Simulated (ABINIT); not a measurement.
# Quasiparticle renormalisation factor near the gap of cubic Li₂H₆Pt from a single-pole model

In a one-shot GW calculation, the factor $Z$ scales the correction to each Kohn-Sham level. It is also the share of an added electron or hole that stays in the quasiparticle peak. For the cubic hydride Li₂H₆Pt, with its PtH₆ octahedra set between lithium ions, can $Z$ near the gap be found from the valence density and the dielectric constant alone? The first attempt below contains an error, which is found and corrected further on.

| quantity | symbol | value | unit | origin |
| --- | --- | --- | --- | --- |
| volume of the cell | $V$ | 73.52 | Å³ | from the cell |
| valence electrons in the cell: 2 Li × 1 + 6 H × 1 + 1 Pt × 10 | $N$ | 18 | – | counted from the periodic table |
| origin of the cell | $\text{cell}$ | relaxed in the database | – | structure |
| k-point mesh of the calculation | $\mathbf{k}$ | 4×4×4 | – | setting of the run |
| RPA dielectric constant with local fields on the mesh of the run | $\varepsilon_\infty$ | 4.218 | – | computed [1] |
| Kohn-Sham gap on the mesh | $E_g$ | 2.758 | eV | computed [2] |
| frequency treatment of the reference | $\omega$ | contour deformation | – | setting of the run |

[1] Computed: ABINIT 10.8.3, RPA screening on LDA, plane waves, norm-conserving pseudopotentials.

[2] Computed: ABINIT 10.8.3, G0W0 on LDA, plane waves, norm-conserving pseudopotentials.

Constants: $\hbar^2/2m_0$ = 3.81 eV Å²; $e^2/4\pi\varepsilon_0$ = 14.4 eV Å; $a_B$ = 0.52918 Å.

The dielectric constant and the gap are computed values. The starting structure of one or more of the runs came from the Materials Project.

## One pole for each wavenumber

The screened interaction differs from the bare one by $v(q)[\varepsilon^{-1}(q,\omega)-1]$. The first approximation gives this difference a single excitation energy at each $q$:

$$\varepsilon^{-1}(q,\omega)-1=\frac{\omega_p^2}{\omega^2-\tilde\omega_q^2},\qquad \tilde\omega_q=\frac{\omega_p}{\sqrt{1-1/\varepsilon(q)}}.$$

The numerator satisfies the f-sum rule, and the static limit fixes $\tilde\omega_q$.

The second approximation treats the crystal as homogeneous, with the static function

$$\varepsilon(q)=1+\left[\frac{1}{\varepsilon_\infty-1}+\frac{q^2}{q_{TF}^2}+\left(\frac{R_q}{\hbar\omega_p}\right)^2\right]^{-1},\qquad R_q=\frac{\hbar^2q^2}{2m_0}.$$

It gives $\varepsilon_\infty$ at $q=0$. At large $q$ the recoil term dominates and $\hbar\tilde\omega_q$ tends to $R_q$, as it must for free electrons.

Write $A_q$ for the strength of the pole in energy units. The correlation self-energy $\Sigma^c(\omega)$ then has poles of weight $v(q)A_q$ at $\varepsilon'-\hbar\tilde\omega_q$ for filled states $\varepsilon'$ and at $\varepsilon'+\hbar\tilde\omega_q$ for empty ones. For a level $\varepsilon$ at a band edge, both kinds give a negative slope of size $v(q)A_q/(\hbar\tilde\omega_q+|\varepsilon'-\varepsilon|)^2$.

The third approximation replaces $|\varepsilon'-\varepsilon|$ by the free recoil $R_q$, so that the sum over states closes to one:

$$-\Sigma'=\frac{2}{\pi}\frac{e^2}{4\pi\varepsilon_0}\int_0^\infty\frac{A_q\,dq}{(\hbar\tilde\omega_q+R_q)^2},\qquad Z=\frac{1}{1-\Sigma'}.$$

## Density and screening

The valence density is

$$n=\frac{N}{V}=\frac{18}{73.52\ \text{Å}^3}=0.2448\ \text{Å}^{-3}.$$

The free-electron plasma energy follows:

$$\hbar\omega_p=\sqrt{8\pi n\,\frac{e^2}{4\pi\varepsilon_0}\,\frac{\hbar^2}{2m_0}}=\sqrt{8\pi\times0.2448\times14.4\times3.81}\ \text{eV}=18.37\ \text{eV}.$$

The Thomas-Fermi wavenumber is

$$q_{TF}=\sqrt{\frac{4(3\pi^2n)^{1/3}}{\pi a_B}}=\sqrt{\frac{4\,(3\pi^2\times0.2448)^{1/3}}{\pi\times0.52918}}\ \text{Å}^{-1}=2.158\ \text{Å}^{-1}.$$

In the long-wave limit the pole lies at

$$\hbar\tilde\omega_0=\frac{18.37\ \text{eV}}{\sqrt{1-1/4.218}}=21.0\ \text{eV}.$$

This is roughly how far below a valence peak the model places the plasmon satellite.

The integral is done by the midpoint rule, with intervals of 0.5 Å⁻¹ from zero to 4.5 Å⁻¹. The integrand is tabulated as

$$f(q)=\frac{(1-1/\varepsilon)\,\hbar\tilde\omega_q}{2(\hbar\tilde\omega_q+R_q)^2},$$

and the value of $A_q$ then settles the prefactor.

model screening and integrand at the centres of intervals of 0.5 1/Å (from the model's formulas):

| q (1/Å) | 1/ε | ħω̃ (eV) | recoil (eV) | integrand (1/eV) |
| --- | --- | --- | --- | --- |
| 0.25 | 0.245 | 21.1 | 0.238 | 0.0175 |
| 0.75 | 0.308 | 22.1 | 2.14 | 0.0130 |
| 1.25 | 0.429 | 24.3 | 5.95 | 0.00758 |
| 1.75 | 0.578 | 28.3 | 11.7 | 0.00374 |
| 2.25 | 0.714 | 34.3 | 19.3 | 0.00171 |
| 2.75 | 0.815 | 42.7 | 28.8 | 7.72×10⁻⁴ |
| 3.25 | 0.881 | 53.3 | 40.2 | 3.62×10⁻⁴ |
| 3.75 | 0.922 | 65.8 | 53.6 | 1.80×10⁻⁴ |
| 4.25 | 0.948 | 80.6 | 68.8 | 9.39×10⁻⁵ |

Adding the last column gives $\sum f=0.0449\ \text{eV}^{-1}$. At large $q$ the integrand falls as $q^{-6}$, and the part cut off is below one per cent.

## The slope, first attempt

Near $\omega=\tilde\omega_q$ the single-pole form has the strength $\omega_p^2/\tilde\omega_q$. In energy units this is $A_q=(1-1/\varepsilon)\hbar\tilde\omega_q$, so the integrand is $2f$ and the prefactor doubles:

$$-\Sigma'=\frac{4\times14.4}{\pi}\times0.0449\times0.5=0.412,\qquad Z=\frac{1}{1+0.412}=0.708.$$

## A check in the static limit

If all energy differences between states are neglected against $\hbar\tilde\omega_q$, an empty state contributes $-v(q)A_q/\hbar\tilde\omega_q$ to $\Sigma^c$. With the strength just used, this is $-v(q)(1-1/\varepsilon)$. It should be the Coulomb hole, the energy of a charge in the potential it has itself induced. In linear response that energy carries a factor ½, so the result is twice too large.

The fault lies in the strength of the pole. The model has two poles:

$$\frac{\omega_p^2}{\omega^2-\tilde\omega_q^2}=\frac{\omega_p^2}{2\tilde\omega_q}\left[\frac{1}{\omega-\tilde\omega_q}-\frac{1}{\omega+\tilde\omega_q}\right].$$

Near $\omega=\tilde\omega_q$ the other factor, $\omega+\tilde\omega_q$, equals $2\tilde\omega_q$; the first attempt took it as $\tilde\omega_q$. The right strength is $A_q=(1-1/\varepsilon)\hbar\tilde\omega_q/2$, which restores the Coulomb hole. The integrand is then $f$ itself:

$$-\Sigma'=\frac{2\times14.4}{\pi}\times0.0449\times0.5=0.206,$$

$$Z=\frac{1}{1+0.206}=0.829.$$

## Against the full frequency dependence

The reference is a G₀W₀ calculation on LDA states. It uses contour deformation, and so assumes no pole model.

| quantity | this estimate | held against | unit | estimate less reference |
| --- | --- | --- | --- | --- |
| Z, against G₀W₀ at the valence-band top | 0.829 | 0.792 (a) | – | +0.037 (+4.7 %) |
| Z, against the conduction-band bottom | 0.829 | 0.813 (a) | – | +0.016 (+2.0 %) |
| slope, against the mean of the two edges | 0.206 | 0.246 (a) | – | −0.0400 (−16.3 %) |

(a) Full calculation, as in [2].

The model answers the question with $Z\approx0.83$, slightly above the reference at both edges. The slope is the stricter test, because $Z$ changes only by about $Z^2$ times a change in slope. The model's slope is about a sixth too small.

The single pole accounts for a miss of this sign. Suppose the true excitations at one $q$ have energies $E_i$ and strengths $A_i$. The static limit fixes $\sum A_i/E_i$, and the f-sum rule fixes $\sum A_iE_i$. With $A_i/E_i$ as weights, the mean of $E^2$ is therefore fixed, while the slope at small recoil is the mean of $1/E$. Any spread in energy raises that mean, so one pole gives the smallest slope. Here the spread is wide. The Kohn-Sham gap of 2.758 eV joins states at different wavevectors, but at the conduction-band bottom the full calculation has vertical transitions from roughly 4 eV, still far below the pole at 21.0 eV. The size of the effect is not derived here, but it is the likely main cause.

The recoil step can act the other way. Closure gives $R_q$ as the mean of the signed difference $\varepsilon'-\varepsilon$, and the mean distance is larger when filled states lie below the level. An extra 2 eV beside a denominator of about 24 eV would lower the slope by roughly a seventh, though the spread of the distances gives part of this back. Some cancellation between the pole and recoil approximations is therefore probable.

The reference also treats semicore electrons of lithium and platinum as valence, which $n$ leaves out. They add screening mainly at large $q$, and wavenumbers above 2 Å⁻¹ supply less than a tenth of the sum. They also add to the f-sum, but at high excitation energies, which weigh little in the slope. This is therefore probably a minor term.

The reference has a doubt of its own. Its 4×4×4 mesh has steps of about 0.4 Å⁻¹, while the first interval of the table holds more than a third of the sum. The reference $Z$ thus depends on how the region around $q=0$ is integrated.

The two edges differ by 0.021 in the reference. A homogeneous model cannot show this, since it does not know where in the cell each state lies.

## Where the formula holds

- **Energy:** The level must lie near the gap, well within $\hbar\tilde\omega_0$ of the states it couples to. Deep in the valence band, poles of $\Sigma^c$ come close, and the full frequency dependence is needed.
- **Temperature:** Thermal energy must be small against the gap, as it is at room temperature. The $Z$ found here is purely electronic; coupling to lattice vibrations adds a slope of its own at much lower energies.
- **Doping:** Free carriers must be too few to screen appreciably. Otherwise they bring a low-energy plasmon, and a second pole is required.
- **Size:** The crystal must be much thicker than the screening length. In films a few cells thick, the interaction and its screening take a different dependence on $q$.
- **Coupling:** The slope must stay well below one. When it does not, satellites take much of the weight, and a cumulant expansion or vertex corrections take over.

Wall times in the study that this comes from, which may hold more runs than are used here (ABINIT, LDA, Li2H6Pt, 9 atoms, k-mesh 4×4×4, cutoff 34 Ha), all on 4 MPI ranks of Intel Xeon Platinum 8375C at 2.90GHz (Ice Lake), shared host:

| run | bands | screening cutoff | frequencies | wall time |
| --- | --- | --- | --- | --- |
| states at fixed density | 76 | – | – | 23 s |
| screening | 70 | 4.5 Ha | plasmon pole | 25 s |
| screening | 70 | 4.5 Ha | – | 88 s |
| G0W0 self-energy | 70 | 4.5 Ha | contour deformation | 21 s |

Each time is that of one step. Some steps read the files of earlier runs, which need not all be listed here.
